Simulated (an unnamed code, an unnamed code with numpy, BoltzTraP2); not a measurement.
# CaC2: deformation potentials from strained cells, part 2 of 2

What does a small strain do to the gap and valleys of CaC2? The cell was relaxed beforehand at this level; its volume lies 4.2 % under that of the starting entry.

unnamed code; DFT PBEsol, scalar-relativistic, plane waves, PAW.

So far. Step 5 (Strained cell: uniform, -0.5 %): The pressure is 1.00 GPa.

## 10. Strained cell: along z, +0.5 %

A stretch along z gives the potentials and stresses for that axis.

The cell differs from the one that the last finished run ended in (a 4.026 → 4.042 Å, b 4.026 → 4.042 Å, c 4.026 → 4.042 Å, α 124.8 → 125.0°).

input.yaml

```yaml
crystal:
  lattice:
    - [-1.8665502128, 2.4222259218, 2.6435397552]
    - [1.8665502128, -2.4222259218, 2.6435397552]
    - [1.8665502128, 2.4222259218, -2.6435397552]
  atoms:
    - { symbol: Ca, position: [0.0, 0.0, 0.0] }
    - { symbol: C, position: [0.3703503543, 0.5, 0.8703503543] }
    - { symbol: C, position: [0.6296496457, 0.5, 0.1296496457] }
kpoints:
  mp_grid: { grid: [8, 8, 8] }
hamiltonian:
  xc: pbesol
scf:
  occupations: { method: gaussian, width: 0.01 }
  n_extra_bands: 6
output:
  forces: true
  stress: true
  eigenvalues: true
  eigenstates:
    kpoints:
      - [0.0, 0.0, 0.0]
      - [0.5, 0.5, 0.0]
      - [0.0, 0.0, 0.5]
      - [-0.265554948, 0.265554948, -0.265554948]
  write_potential: true
  volumetric_format: npy
relax:
  adjacent_minimum: "off"
  f_tol: 0.002
  max_steps: 30
```

Launch:

```console
dft run input.yaml --threads 2 --pin off --max-ram 5120MiB --backend cpu --events-out ev --progress --plain --runs-dir out
```

Numbers of over 12 decimals in the logs are rounded to 6 here.

The program printed:

```text
[...]
Crystal: 3 atoms, lattice volume = 47.808 Å³
Basis set: ecut = 420 eV, 927 PW (Γ), exchange–correlation on 60×60×60 points (8 copies of the dense FFT grid, shifted against one another)
Bands: 15, of which v1, the nominal top of the filled ones, is band 9 counted from 1 (8 counted from 0)
Symmetry: 8 space group operations
[...]
k-points: 95 of 512
[...]
k-point 94: bands = [... 5 lower, 0.9987, 2.2004, 3.3103, 3.5676, 8.7834, 9.3025, 11.1975, 11.8764, ... 2 higher]
--- Relaxed structure (2 steps of the walk, 2 accepted, 0 SCFs on fresh bases) ---
  F+E_penalty+E_count = -2286.88549546 eV   max|allowed force component| = 2.278e-4 eV/Å
  atoms:
    - { symbol: Ca, position: [0, 0.0, 0] }
    - { symbol: C, position: [0.370342, 0.5, 0.870342] }
    - { symbol: C, position: [0.629658, 0.5, 0.129658] }
[key lines of the parts left out:]
SCF converged after 7 iterations
Free energy (F): -2286.885495 eV
Fermi energy:    5.544777 eV
P = ⅓ Tr σ = -0.2695 GPa (-2.695 kbar)
```

Elapsed: 5 s, on 2 threads of Arm Neoverse V1, shared host; peak memory 0.36 GiB; 9.6 s of CPU time.

From the run's Fermi level; bands 1 to 9 are filled. Levels at the listed points:

```csv
k1,k2,k3,band 7 (eV),band 8 (eV),band 9 (eV),band 10 (eV),band 11 (eV),band 12 (eV)
0,0,0,-3.371,-1.637,-1.381,1.094,2.441,4.532
0.5,0.5,0,-2.553,-2.268,-1.871,1.363,2.703,6.058
0,0,0.5,-2.553,-2.268,-1.871,1.363,2.703,6.058
-0.2656,0.2656,-0.2656,-2.792,-2.083,-1.082,3.184,4.126,5.356
```

## 11. Strained cell: along z, -0.5 %

The same strain reversed: the difference of the two runs gives the linear term.

The cell differs from the one that the last finished run ended in (a 4.042 → 4.025 Å, b 4.042 → 4.025 Å, c 4.042 → 4.025 Å, α 125.0 → 124.7°, β 106.4 → 106.0°, γ 98.3 → 98.9°).

input.yaml, as its differences from that of step 10:

```diff
@@ -2,5 +2,5 @@
   lattice:
-    - [-1.8665502128, 2.4222259218, 2.6435397552]
-    - [1.8665502128, -2.4222259218, 2.6435397552]
-    - [1.8665502128, 2.4222259218, -2.6435397552]
+    - [-1.8665502128, 2.4222259218, 2.617235877]
+    - [1.8665502128, -2.4222259218, 2.617235877]
+    - [1.8665502128, 2.4222259218, -2.617235877]
   atoms:
```

The program printed:

```text
[...]
Crystal: 3 atoms, lattice volume = 47.332 Å³
Basis set: ecut = 420 eV, 919 PW (Γ), exchange–correlation on 54×54×54 points (8 copies of the dense FFT grid, shifted against one another)
Bands: 15, of which v1, the nominal top of the filled ones, is band 9 counted from 1 (8 counted from 0)
Symmetry: 8 space group operations
[...]
k-points: 95 of 512
[...]
k-point 94: bands = [... 5 lower, 1.0621, 2.2953, 3.4148, 3.6292, 8.8777, 9.4354, 11.2266, 11.9981, ... 2 higher]
--- Relaxed structure (2 steps of the walk, 2 accepted, 0 SCFs on fresh bases) ---
  F+E_penalty+E_count = -2286.88546524 eV   max|allowed force component| = 9.614e-4 eV/Å
  atoms:
    - { symbol: Ca, position: [0.0, 0.0, 0.0] }
    - { symbol: C, position: [0.370357, 0.5, 0.870357] }
    - { symbol: C, position: [0.629643, 0.5, 0.129643] }
[key lines of the parts left out:]
SCF converged after 6 iterations
Free energy (F): -2286.885465 eV
Fermi energy:    5.612779 eV
P = ⅓ Tr σ = 0.2859 GPa (2.859 kbar)
```

Elapsed: 5.2 s, on 2 threads; peak memory 0.35 GiB; 9.9 s of CPU time.

From the run's Fermi level; bands 1 to 9 are filled. Levels at the listed points:

```csv
k1,k2,k3,band 7 (eV),band 8 (eV),band 9 (eV),band 10 (eV),band 11 (eV),band 12 (eV)
0,0,0,-3.34,-1.609,-1.367,1.07,2.437,4.623
0.5,0.5,0,-2.528,-2.246,-1.861,1.363,2.744,6.14
0,0,0.5,-2.528,-2.246,-1.861,1.363,2.744,6.14
-0.2656,0.2656,-0.2656,-2.768,-2.079,-1.058,3.172,4.157,5.376
```

## 12. Deformation potentials

Levels of different cells share no zero. Differences between bands need none; single edges are taken against the potential at the nuclei and a deep semicore band.

This step: DFT PBEsol, scalar-relativistic, plane waves, PAW (unnamed code with numpy post-processing).

Numbers from this step:

```
conduction volume potential             : 6.94 eV, from the deepest semicore band
valence volume potential                : 3.912 eV, from the deepest semicore band
longitudinal constants                  : 110.8, 149.1, 128.1 GPa, along x, y and z of the run's Cartesian frame, ions relaxed
modulus for uniform scaling (Voigt)     : 64 GPa
bulk modulus                            : 61.7 GPa
volume deformation potential of the gap : 3.028 eV, dE_gap/dlnV
pressure coefficient of the gap         : -53 meV/GPa
```

Central differences at +-0.005; hydro per unit volume strain; mean over a degenerate set; potential at the nuclei: smooth potential under a Gaussian of 0.2 Å, mean over atoms; neither reference gives absolute potentials. Deformation, by row:

```csv
strain,band,point,kx (Å⁻¹),ky (Å⁻¹),kz (Å⁻¹),"dE/d(strain), from the electrostatic potential at the nuclei (eV)",the same from the deepest semicore band (eV),lowest branch less the mean (eV),highest branch less the mean (eV)
hydro,conduction,Γ,0,0,0,4.463,6.94,-,-
hydro,conduction,T,0.842,-0.648,0,4.2,6.677,-,-
hydro,valence,Γ-Y_0 0.57,0,-0.689,0,1.435,3.912,-,-
xx,conduction,Γ,0,0,0,5.964,8.131,-,-
xx,conduction,T,0.842,-0.648,0,3.325,5.492,-,-
xx,valence,Γ-Y_0 0.57,0,-0.689,0,3.389,5.555,-,-
yy,conduction,Γ,0,0,0,1.449,3.944,-,-
yy,conduction,T,0.842,-0.648,0,5.668,8.164,-,-
yy,valence,Γ-Y_0 0.57,0,-0.689,0,-0.35,2.145,-,-
zz,conduction,Γ,0,0,0,5.984,8.753,-,-
zz,conduction,T,0.842,-0.648,0,3.61,6.379,-,-
zz,valence,Γ-Y_0 0.57,0,-0.689,0,1.23,4,-,-
```

One per cent more volume, by uniform scaling, moves the gap of 2.15 eV by +30 meV.

## 13. Results

```json
{"conduction volume potential": "6.94 eV, from the deepest semicore band", "valence volume potential": "3.912 eV, from the deepest semicore band", "longitudinal constants": "110.8, 149.1, 128.1 GPa, along x, y and z of the run's Cartesian frame, ions relaxed", "modulus for uniform scaling (Voigt)": "64 GPa", "bulk modulus": "61.7 GPa", "volume deformation potential of the gap": "3.028 eV, dE_gap/dlnV", "pressure coefficient of the gap": "-53 meV/GPa"}
```

In words: The gap changes by 3.03 eV per unit of uniform volume strain, and by -53 meV per GPa of hydrostatic pressure. Uniform shrinking of the cell narrows the gap. Differences between bands need no reference. Shifts of a single edge depend on the reference, and neither one used here is absolute. Principal masses come from a fit over all directions and scatter against single directions by up to about 15 % where the bands are not parabolic. Below cubic symmetry pressure strains the axes unequally, so the pressure coefficient is built from the potentials along the axes and differs from −a/B.

[Launcher and loader lines and one remark on files are left out of these logs.]

[Logs are printed without paths, hosts, clocks, repeated set-up lines and the standing remarks that a program may print on its own settings, such as how far it seeks lower states.]

[Hosts, paths, dates, database ids (printed as entryN), source tags and the programs' standing remarks are cut or masked in the printed files.]
